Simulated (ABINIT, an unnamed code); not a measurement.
**CaCd2P2 (P-3m1): G0W0 on several meshes in ABINIT**

Aim: the GW shift of CaCd2P2 (P-3m1) against the k mesh.

Main program and level: ABINIT 10.8.3; LDA and many-body steps on it, plane waves.

Report form: the programs' logs are mostly left out.

## 1. The starting structure

Symmetry: P-3m1, No. 164, trigonal system. The conventional cell has a = 4.277 Å, b = 4.277 Å, c = 7.031 Å, α = 90.00°, β = 90.00°, γ = 120.00°. Ca has 6 P at 2.99 Å nearest. Nearest to Cd lie 4 P at 2.62 to 2.79 Å. P has 4 Cd at 2.62 to 2.79 Å and 3 Ca at 2.99 Å nearest. Farther neighbours are not listed.

The cell and positions come from the Crystallography Open Database and are kept as given unless a step says otherwise.

## 2. Empty states on the mesh, 3×3×2 mesh, 398 bands

This step: ABINIT 10.8.3; DFT, LDA, plane waves, norm-conserving pseudopotentials.

The sums over transitions need many empty states on a uniform mesh; this step solves for them.

Input file run.abi:

```
acell 3*1.0 Angstrom
rprim 
  4.277000000008 -0.000000000002 0.000000000000
  -2.138500000002 3.703990651994 0.000000000000
  0.000000000000 0.000000000000 7.031000000000
ntypat 3
znucl 20 48 15
natom 5
typat 1 2 2 3 3
xred 
  0.000000000000 0.000000000000 0.000000000000
  0.333333333333 0.666666666667 0.636900000000
  0.666666666667 0.333333333333 0.363100000000
  0.333333333333 0.666666666667 0.240500000000
  0.666666666667 0.333333333333 0.759500000000
pp_dirpath "pseudos"
pseudos "Ca.upf, Cd.upf, P.upf"
ecut 47
ngkpt 3 3 2
nshiftk 1
shiftk 0 0 0
kptopt 1
chksymbreak 0
iscf -2
irdden 1
istwfk *1
nband 398
nbdbuf 36
tolwfr 1e-09
nstep 60
prtvol 0
indata_prefix "in"
outdata_prefix "out"
tmpdata_prefix "tmp"
```

Launch:

```console
> OMP_NUM_THREADS=1 mpirun -n 8 abinit run.abi > log
```

The job ended after 6.5 min (8 MPI ranks of Arm Neoverse V2, shared host; peak memory 1.2 GiB; 52 min of CPU time).

Numbers from this step:

```
gap                                                           : 0.6846 eV
k of the valence top                                          : 0, 0, 0
k of the conduction bottom                                    : 0, 0, 0
least direct gap                                              : 0.6846 eV
k points computed                                             : 6
lowest point of the top converged band, above the valence top : 107.6423 eV
```

On this mesh the gap is 0.685 eV.

The density comes from a self-consistent run that is not shown.

## 3. Screening, 3×3×2 mesh, 165 bands, screening to 141.5 eV

The RPA dielectric matrix is built and inverted for each q.

This step: RPA screening on LDA, plane waves, norm-conserving pseudopotentials.

run.abi, as its differences from that of step 2:

```diff
@@ -23,10 +23,11 @@
 chksymbreak 0
-iscf -2
-irdden 1
 istwfk *1
-nband 398
-nbdbuf 36
-tolwfr 1e-09
-nstep 60
-prtvol 0
+occopt 1
+irdwfk 1
+optdriver 3
+nband 165
+ecuteps 5.2
+inclvkb 2
+awtr 1
+symchi 1
 indata_prefix "in"
```

Run time: 58 s. Hardware: 8 MPI ranks; peak memory 3.4 GiB.

Numbers from this step:

```
ε∞ with local fields, on this mesh, along the program's q direction : 50.43
the same without local fields                                       : 54.34
plasma frequency                                                    : 27.25 eV
plane waves in the screening matrix                                 : 391
```

Local fields lower ε∞ by 7 %. On a Γ-centred mesh this coarse the value itself is usually too large, while a short band sum pulls it down.

## 4. 3×3×2

The self-energy is evaluated for the states that the input lists, and the levels follow from it, in one-shot runs by the linearised quasiparticle equation.

This step: G0W0 on LDA, plane waves, norm-conserving pseudopotentials.

run.abi, as its differences from that of step 3:

```diff
@@ -26,8 +26,15 @@
 irdwfk 1
-optdriver 3
+optdriver 4
 nband 165
+gwcalctyp 0
+ecutsigx 47
+symsigma 1
+nkptgw 1
+kptgw 
+  0.0000000000 0.0000000000 0.0000000000
+bdgw 
+  29 32
 ecuteps 5.2
-inclvkb 2
-awtr 1
-symchi 1
+irdscr 1
+ppmodel 1
 indata_prefix "in"
```

Run time: 7.2 s. Hardware: 8 MPI ranks; peak memory 2.2 GiB; 56 s of CPU time.

This step gave:

```
G0W0 gap on the points computed              : 1.385 eV
starting gap on the mesh                     : 0.6846 eV
k of the valence top                         : 0, 0, 0
k of the conduction bottom                   : 0, 0, 0
Z at the valence top                         : 0.779
Z at the conduction bottom                   : 0.794
least direct G0W0 gap on the computed points : 1.385 eV
```

The gap on the mesh goes from 0.68 eV to 1.38 eV, a correction of +0.70 eV.

## 5. Empty states on the mesh, 6×6×4 mesh, 181 bands

This step: DFT, LDA, plane waves, norm-conserving pseudopotentials.

run.abi, as its differences from that of step 4:

```diff
@@ -18,3 +18,3 @@
 ecut 47
-ngkpt 3 3 2
+ngkpt 6 6 4
 nshiftk 1
@@ -23,18 +23,10 @@
 chksymbreak 0
+iscf -2
+irdden 1
 istwfk *1
-occopt 1
-irdwfk 1
-optdriver 4
-nband 165
-gwcalctyp 0
-ecutsigx 47
-symsigma 1
-nkptgw 1
-kptgw 
-  0.0000000000 0.0000000000 0.0000000000
-bdgw 
-  29 32
-ecuteps 5.2
-irdscr 1
-ppmodel 1
+nband 181
+nbdbuf 16
+tolwfr 1e-09
+nstep 60
+prtvol 0
 indata_prefix "in"
```

The job ended after 6 min (8 MPI ranks; peak memory 1.7 GiB; 48 min of CPU time).

This step gave:

* gap: 0.6846 eV
* k of the valence top: 0, 0, 0
* k of the conduction bottom: 0, 0, 0
* least direct gap: 0.6846 eV
* k points computed: 24
* lowest point of the top converged band, above the valence top: 55.6010 eV

On this mesh the gap is 0.685 eV.

## 6. Screening, 6×6×4 mesh, 165 bands, screening to 141.5 eV

This step: RPA screening on LDA, plane waves, norm-conserving pseudopotentials.

run.abi, as its differences from that of step 5:

```diff
@@ -23,10 +23,11 @@
 chksymbreak 0
-iscf -2
-irdden 1
 istwfk *1
-nband 181
-nbdbuf 16
-tolwfr 1e-09
-nstep 60
-prtvol 0
+occopt 1
+irdwfk 1
+optdriver 3
+nband 165
+ecuteps 5.2
+inclvkb 2
+awtr 1
+symchi 1
 indata_prefix "in"
```

It took 21 min on 8 MPI ranks; peak memory 10 GiB.

Numbers from this step:

| Property | Result |
| --- | --- |
| ε∞ with local fields, on this mesh, along the program's q direction | 17.33 |
| the same without local fields | 19.00 |
| plasma frequency | 27.25 eV |
| plane waves in the screening matrix | 391 |

## 7. 6×6×4

This step: G0W0 on LDA, plane waves, norm-conserving pseudopotentials.

run.abi, as its differences from that of step 6:

```diff
@@ -26,8 +26,15 @@
 irdwfk 1
-optdriver 3
+optdriver 4
 nband 165
+gwcalctyp 0
+ecutsigx 47
+symsigma 1
+nkptgw 1
+kptgw 
+  0.0000000000 0.0000000000 0.0000000000
+bdgw 
+  29 32
 ecuteps 5.2
-inclvkb 2
-awtr 1
-symchi 1
+irdscr 1
+ppmodel 1
 indata_prefix "in"
```

It took 18 s on 8 MPI ranks; peak memory 6.1 GiB; 2.4 min of CPU time.

Numbers from this step:

```
G0W0 gap on the points computed              : 1.438 eV
starting gap on the mesh                     : 0.6846 eV
k of the valence top                         : 0, 0, 0
k of the conduction bottom                   : 0, 0, 0
Z at the valence top                         : 0.779
Z at the conduction bottom                   : 0.794
least direct G0W0 gap on the computed points : 1.438 eV
```

Against G0W0 in ABINIT (3×3×2 mesh, 165 bands, screening to 141.5 eV, Godby-Needs plasmon pole), the gap moves by +0.053 eV.

## 8. The runs together

Times are wall times on 8 MPI ranks of Arm Neoverse V2, shared host, good to a factor of about two. A run's time includes the screening step that it read.

```
  run   mesh  bands  screening cutoff (eV)  DFT gap (eV)  gap on the mesh (eV)  direct (eV)  ε∞ used    time
3×3×2  3×3×2    165                  141.5         0.685                 1.385        1.385    50.43    66 s
6×6×4  6×6×4    165                  141.5         0.685                 1.438        1.438    17.33  21 min
```

## 9. Summary of results

```
3×3×2        : 1.385 eV
6×6×4        : 1.438 eV
known limits : not at the basis limit; mesh may overstate the screening; no spin-orbit coupling; coarse k mesh
```

**Reading.** 6×6×4: +0.053 eV against 3×3×2. Bands and cutoff are finite, so the gap is not at the basis limit. The miss can reach some tenths of an eV and take either sign; the mesh is an error of its own. In the G0W0 runs levels were corrected at 1 k point alone, so a gap called «on the mesh» is the least over those, and an edge elsewhere would be missed. The 3×3×2 mesh is coarse for this cell, which bears on the long-range parts of exchange and screening. For the LDA start: The RPA ε∞ on this mesh reaches over 25; with a narrow direct gap a coarse mesh can overstate it, and the correction is then too small. The many-body steps are scalar-relativistic: spin-orbit coupling is not in them.

[Paths, hosts, dates, memory and timing lines, banners, echoed tables and standing remarks are left out of the program output.]

[Logs are printed without paths, hosts, clocks, repeated set-up lines and the standing remarks that a program may print on its own settings, such as how far it seeks lower states.]

[Runs of the session that timed out or met a known fault of the program may be left out.]

[Hosts, paths, dates, database ids (printed as entryN), source tags and the programs' standing remarks are cut or masked in the printed files.]

[G0W0 gaps are taken among the corrected bands and points alone; a level outside them can change the order at an edge.]

[Where the unnamed code stands beside ABINIT at settings called matched, ABINIT's density can come from a denser mesh and the files from another edition; pairs whose starting gaps differed by over 0.03 eV were left out, so agreement reads better than it is.]
